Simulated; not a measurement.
# The hydrogen interstitial H_i (antibonding, by C) in C (Fd-3m) at charge +1, part 2 of 2

Wanted: the geometry of H_i (antibonding, by C) at charge +1 in C (Fd-3m), and the states that it brings. We take a cell of 128 host atoms with 1 H put in.

Plane-wave PAW DFT, PBEsol; relaxation and single points of a defect supercell at fixed charge in a uniform background.

So far. Step 2 (Relaxing the atoms, PBEsol): Among the atoms that came to bonding distance: C86–H129 1.16 Å (from 1.57).

### 3. Single point on the relaxed structure

Level of this step: plane-wave PAW DFT, PBEsol; single point of a charged defect supercell on the structure relaxed with PBEsol.

The relaxed structure is kept and the sampling changed to a 2×2×2 shifted mesh. This run also reports how far each state near the gap is spread.

The sampling is now a 2×2×2 shifted mesh.

The input, qp1.point/input.yaml:

```yaml
crystal:
  checkpoint: "../qp1.relax.run"
  host: checkpoint
total_charge: 1
basis:
  ecutwfc: 420
  xc_grid: 2
hamiltonian:
  xc: pbesol
kpoints:
  mp_grid: { grid: [2, 2, 2], shift: [0.5, 0.5, 0.5] }
scf:
  occupations: { method: fermi_dirac, width: 0.01 }
  max_iter: 60
output:
  forces: true
  eigenvalues: true
  charged_corrections:
    epsilon: 5.87
    static_epsilon: 5.87
    defect_position: [0.634029, 0.455324, 0.455324]
  eigenstates: { localisation: true }
  populations: true
  band_densities: [{ bands: [v1, v1] }, { bands: [c1, c1] }]
  write_density: true
  write_potential: true
  volumetric_format: npy
checkpoint:
  read: "../qp1.relax.run"
  write: "../qp1.point.run"
  compress: false
  write_wavefunctions: false
  write_every: 100000
```

Command:

```
$ dft run input.yaml --threads 8 --pin off --max-ram 22609MiB --backend cpu --events-out ev --progress --plain --runs-dir out
```

Numbers of over 12 decimals in the logs are rounded to 6 here.

Output:

```text
[...]
crystal.checkpoint: the structure is that of <dir>, a `relax` run, at its step 14: its result, under pbesol at a charge of 1 e; 129 atoms read, 0 with a starting moment; crystal.structure_sha256 for this input is
[...]
Crystal: 129 atoms, lattice volume = 718.125 Å³
Basis set: ecut = 420 eV, 14163 PW (Γ), exchange–correlation on 144×144×144 points (8 copies of the dense FFT grid, shifted against one another)
Bands: 385, of which v1, the nominal top of the filled ones, is band 256 counted from 1 (255 counted from 0)
Symmetry: 1 space group operations
[...]
k-points: 4 of 8 (time reversal used)
[...]
iter 1 solved again at ethr=4.67e-6 eV; its pass at ethr=3.10e-3 eV (dr2=2.39e-2 eV) is discarded
[...]
SCF iter   6: F=-31599.154143 eV  HF=-31599.154143 eV  |F-HF|=4.00e-11  |Δ(HF+E_count)|=   2.74e-8  Δρ=1.15e-6  dr2=5.51e-9  ethr=1.95e-11  ⟨swp⟩=14.5  Hψ=9812  notcnv=0
SCF 1 converged in 6 iterations: F = -31599.154143 eV  dr2 = 5.51e-9
[...]
SCF converged after 6 iterations
Free energy (F): -31599.154143 eV
[...]
Internal energy: -31599.154143 eV  (E = F + TS)
E sigma→0 (E₀):  -31599.154143 eV
Fermi energy:    14.543103 eV
[...]
--- Forces (eV/Å), atoms counted from 1 ---
  atom   1  C      0.03745501     0.03273312     0.03246485
  atom   2  C     -0.03771699    -0.03271125    -0.03210263
  [... 75 atoms left out ...]
  atom  78  C     -0.03926400     0.00578093    -0.04429940
  [... 5 atoms left out ...]
  atom  84  C     -0.05213810    -0.04746675    -0.00269566
  atom  85  C      0.05891402     0.04737126     0.05529445
  atom  86  C     -0.04883498    -0.05617287    -0.05028420
  [... 21 atoms left out ...]
  atom 108  C     -0.04535227    -0.03159772    -0.02401171
  atom 109  C      0.03594504     0.03308407     0.03610632
  atom 110  C     -0.04086325    -0.02889381    -0.03463134
  [... 4 atoms left out ...]
  atom 115  C      0.03393850     0.03684887     0.02955443
  [... 1 atom left out ...]
  atom 117  C      0.00178536     0.03405559     0.04350736
  [... 11 atoms left out ...]
  atom 129  H     -0.00973888     0.00869497    -0.00155995
  max |Σ_I F_I| component: 6.17e-6 eV/Å
--- Charged-cell corrections in eV (Makov–Payne, q = +1.000 e, ε = 5.870) ---
[...]
E_corr1          = +0.395600  (monopole, q²α_M/2εL)
[...]
--- Band table (eV) ---
[...]
[... further k-points left out ...]
--- Löwdin populations: 129 sites ---
  site symbol       q [e]
     0      C      3.9821
     1      C      3.9821
  [... 75 atoms left out ...]
    77      C      3.9816
  [... 5 atoms left out ...]
    83      C      3.9866
    84      C      3.9444
    85      C      3.9442
  [... 21 atoms left out ...]
   107      C      3.9842
   108      C      3.9965
   109      C      3.9964
  [... 4 atoms left out ...]
   114      C      3.9899
  [... 1 atom left out ...]
   116      C      3.9816
  [... 11 atoms left out ...]
   128      H      0.6819
  spilling = 0.003269 (of n_electrons = 512.000000)
--- Band densities, each state counted as filled ---
  window                                       electrons  max residual (eV)  cut levels
  bands: [v1, v1]                               2.000000             2.6e-9           0
  bands: [c1, c1]                               2.000000             1.1e-4           0
```

Run time: 89 s. Hardware: 8 threads of Arm Neoverse V2, shared host; peak memory 5.2 GiB; 9.4 min of CPU time.

Reading the cycles: dr2 is the Hartree energy of the density residual (eV), the measure of convergence; HF is the Harris–Foulkes estimate of the energy, which meets the free energy F at convergence.

Under PBEsol at a 2×2×2 shifted mesh the largest force component on this structure is 0.06 eV/Å.

From eigenstates.tsv, first k-point; energies on the run's zero. The participation number counts the atoms that a state is spread over, of 129; bands count from 0.

```tsv
spin	band	energy (eV)	occupation	participation	largest share on	share
both	250	12.021	2.00	107.5	C5	0.02
both	251	12.265	2.00	124.1	C7	0.01
both	252	12.269	2.00	124.1	C34	0.01
both	253	12.795	2.00	125.6	C1	0.01
both	254	13.292	2.00	124.6	C3	0.01
both	255	13.299	2.00	124.7	C33	0.01
both	256	15.783	0.00	6.4	C85	0.27
both	257	17.857	0.00	78.0	H129	0.04
both	258	17.959	0.00	95.8	H129	0.03
both	259	17.995	0.00	108.0	C78	0.02
both	260	18.051	0.00	122.5	C78	0.01
```

Under PBEsol at the first k-point of a 2×2×2 shifted mesh, the highest filled state is spread over 125 of 129 atoms, and the lowest empty one, 2.48 eV above it, is spread over 6 of 129 atoms.

Valence electrons by atom (Löwdin), nearest atoms first, with the excess over far atoms of the same element, which can also hold differences between inequivalent host sites (the log counts sites from 0):

```tsv
atom	distance from the centre (Å)	electrons	excess
H129	0.70	0.682	-
C85	1.19	3.944	-0.037
C84	1.60	3.987	0.005
C78	1.62	3.982	0.000
C86	1.73	3.944	-0.038
C115	1.74	3.990	0.008
C109	1.74	3.996	0.015
C117	1.81	3.982	0.000
```

Smooth density of the highest filled band in the ac plane at fractional y = 0.455, through the centre, with atoms of C and H within 0.45 Å of it.

Ten steps, logarithmic in the rise over the least value, from '0' (0.02 × 1e-3 Å⁻³) to '9' (9.40 × 1e-3 Å⁻³), each cell a mean:
```
9974126997412689741268974126
5663102565300146531024663101
3333311333331133333113333311
6654443565444356445445654544
7875467777546677645667875567
9975358997535899743589975358
8974126887412588631268874126
5663101455300145531024653101
3333311233321022233212333311
5654443565333245644445654543
7875466776445567874577775467
9975358997425787774489875358
8874126887413688643158864226
4653101455310356521013542101
3334311333331123333123333312
6654543565454355444435654444
7875567787556677644667765467
9975358997535899743589864358
8864126897412689731268863126
5653102565310256531014653102
3333312333331233333123333312
6654544665454456545446654544
7875567787556778755677875567
9975358997536899753689975368
```
Columns run along a (10.1 Å), rows up along c (10.1 Å). Atoms in or near the plane, at fractional coordinates: C at (0.00, 0.00), C at (0.00, 0.25), C at (0.00, 0.50), C at (0.00, 0.75), C at (0.25, 0.00), C at (0.25, 0.25), C at (0.25, 0.50), C at (0.25, 0.75), C at (0.50, 0.00), C at (0.50, 0.25), C at (0.49, 0.49), C at (0.50, 0.75), C at (0.75, 0.00), C at (0.75, 0.25) and more.

Smooth density of the lowest empty band in the ac plane at fractional y = 0.455, through the centre, with atoms of C and H within 0.45 Å of it.

Values in Å⁻³, 13 rows by 16 columns, each cell a mean:
```
0.00 0.00 0.00 0.00 0.00 0.00 0.00 0.00 0.00 0.00 0.00 0.00 0.00 0.00 0.00 0.00
0.00 0.00 0.00 0.00 0.00 0.00 0.00 0.00 0.01 0.00 0.00 0.00 0.00 0.00 0.00 0.00
0.00 0.00 0.00 0.00 0.00 0.00 0.00 0.00 0.00 0.01 0.00 0.00 0.00 0.00 0.00 0.00
0.00 0.00 0.00 0.00 0.00 0.00 0.00 0.00 0.00 0.00 0.00 0.00 0.00 0.00 0.00 0.00
0.00 0.00 0.00 0.00 0.00 0.00 0.00 0.01 0.01 0.03 0.01 0.00 0.00 0.00 0.00 0.00
0.00 0.00 0.00 0.00 0.01 0.00 0.02 0.06 0.16 0.05 0.03 0.00 0.00 0.01 0.00 0.01
0.00 0.00 0.00 0.00 0.00 0.00 0.06 0.26 0.23 0.14 0.01 0.00 0.00 0.01 0.00 0.00
0.00 0.00 0.00 0.00 0.00 0.00 0.01 0.08 0.09 0.02 0.01 0.00 0.00 0.00 0.00 0.00
0.00 0.00 0.00 0.00 0.00 0.00 0.00 0.00 0.01 0.00 0.00 0.00 0.00 0.00 0.00 0.00
0.00 0.00 0.00 0.00 0.00 0.00 0.00 0.00 0.01 0.01 0.00 0.00 0.00 0.00 0.00 0.00
0.00 0.00 0.00 0.00 0.00 0.00 0.00 0.00 0.00 0.00 0.00 0.00 0.00 0.00 0.00 0.00
0.00 0.00 0.00 0.00 0.00 0.00 0.00 0.00 0.00 0.00 0.00 0.00 0.00 0.00 0.00 0.00
0.00 0.00 0.00 0.00 0.00 0.00 0.00 0.00 0.00 0.00 0.00 0.00 0.00 0.00 0.00 0.00
```
Columns run along a (10.1 Å), rows up along c (10.1 Å). Atoms in or near the plane, at fractional coordinates: C at (0.00, 0.00), C at (0.00, 0.25), C at (0.00, 0.50), C at (0.00, 0.75), C at (0.25, 0.00), C at (0.25, 0.25), C at (0.25, 0.50), C at (0.25, 0.75), C at (0.50, 0.00), C at (0.50, 0.25), C at (0.49, 0.49), C at (0.50, 0.75), C at (0.75, 0.00), C at (0.75, 0.25) and more.

Electrostatic potential energy in the ac plane at fractional y = 0.455, through the centre, with atoms of C and H within 0.45 Å of it. With pseudopotentials it is smooth inside the atoms' cores, unlike the true potential.

Ten even steps from '0' (-35 eV) to '9' (14 eV), each cell a mean:
```
5369998536999853699985369998
9889999988999998899999889999
9999999999999999999999999999
8999998899998889999988999998
3689984368998426899842689984
0179984017998401799840179984
5369998536999854699985369998
9889999988999998899999889999
9999999999999999999999999999
8999998899998888789888999998
3689984368986346248852589984
0179984017996102437850069984
5369998436998512788985369998
9889999988999977899999889999
9999999999999999999999999999
8999998899999889899888999998
2699984369998436999742699984
0179984017998401799840179984
4369998436999843699985379998
9889999988999998899999889999
9999999999999999999999999999
8999998899999889999988999998
2699984369998436999842699984
0179984017998401799840179984
```
Columns run along a (10.1 Å; values clipped at the 3rd and 97th percentile), rows up along c (10.1 Å). Atoms in or near the plane, at fractional coordinates: C at (0.00, 0.00), C at (0.00, 0.25), C at (0.00, 0.50), C at (0.00, 0.75), C at (0.25, 0.00), C at (0.25, 0.25), C at (0.25, 0.50), C at (0.25, 0.75), C at (0.50, 0.00), C at (0.50, 0.25), C at (0.49, 0.49), C at (0.50, 0.75), C at (0.75, 0.00), C at (0.75, 0.25) and more.

### 4. What came out

| Item | Value |
| --- | --- |
| charge | +1 |
| total moment | none, the run has no spin polarisation |
| energy gained in the first finished relaxation of this state as set up | 7.90 eV, from the start as set up |
| largest displacement from the places given at the start | 0.71 Å |
| neighbours of H129 | C 1.16, C 1.16, C 1.68, C 1.68, C 2.05, C 2.05, C 2.07, C 2.07 Å |
| correction by place-levels, image charge and alignment (PBEsol) | 0.41 eV |
| highest filled state at the first k-point | spread over 125 of 129 atoms |
| lowest empty state at the first k-point | 2.48 eV above it, spread over 6 of 129 atoms |

**Reading.** At charge +1 the cell relaxes by 7.90 eV from its start (a figure that depends in part on that start) in its first finished relaxation; after the last one (PBEsol) atoms stand up to 0.71 Å from the places given at the start; at the first k-point the highest filled state is spread over 125 of 129 atoms and the lowest empty one lies 2.48 eV above it. place-levels (PBEsol) holds charge +1 at 0 μB, and puts (+1/0) at 2.09 eV above the valence top, with a gap of 4.02 eV. The energy fell by 7.903 eV from the randomly displaced start; against the sites as typed, H129 ends farthest off, by 0.71 Å, once the mean shift is taken out. H129 ends 0.70 Å from where it was put, so the defect's name tells the start alone. Against a neutral run at the same places, place-levels reads the difference in charge as narrow (0.73 Å where it is widest against the cell, wide from 1.42 Å); the carrier so read can be that of either run. Limits: PBEsol makes the gap too small and tends to spread out bound carriers.

[Logs are printed without paths, hosts, clocks, repeated set-up lines and the standing remarks that a program may print on its own settings, such as how far it seeks lower states.]

[Hosts, paths, dates, database ids (printed as entryN), source tags and the programs' standing remarks are cut or masked in the printed files.]

[A defect's name tells the site on which it was built; relaxed atoms can leave that site.]

[For some hosts the program warned that the k-mesh of the response run may be too coarse for force constants and the static dielectric constant; such warnings are not shown here.]
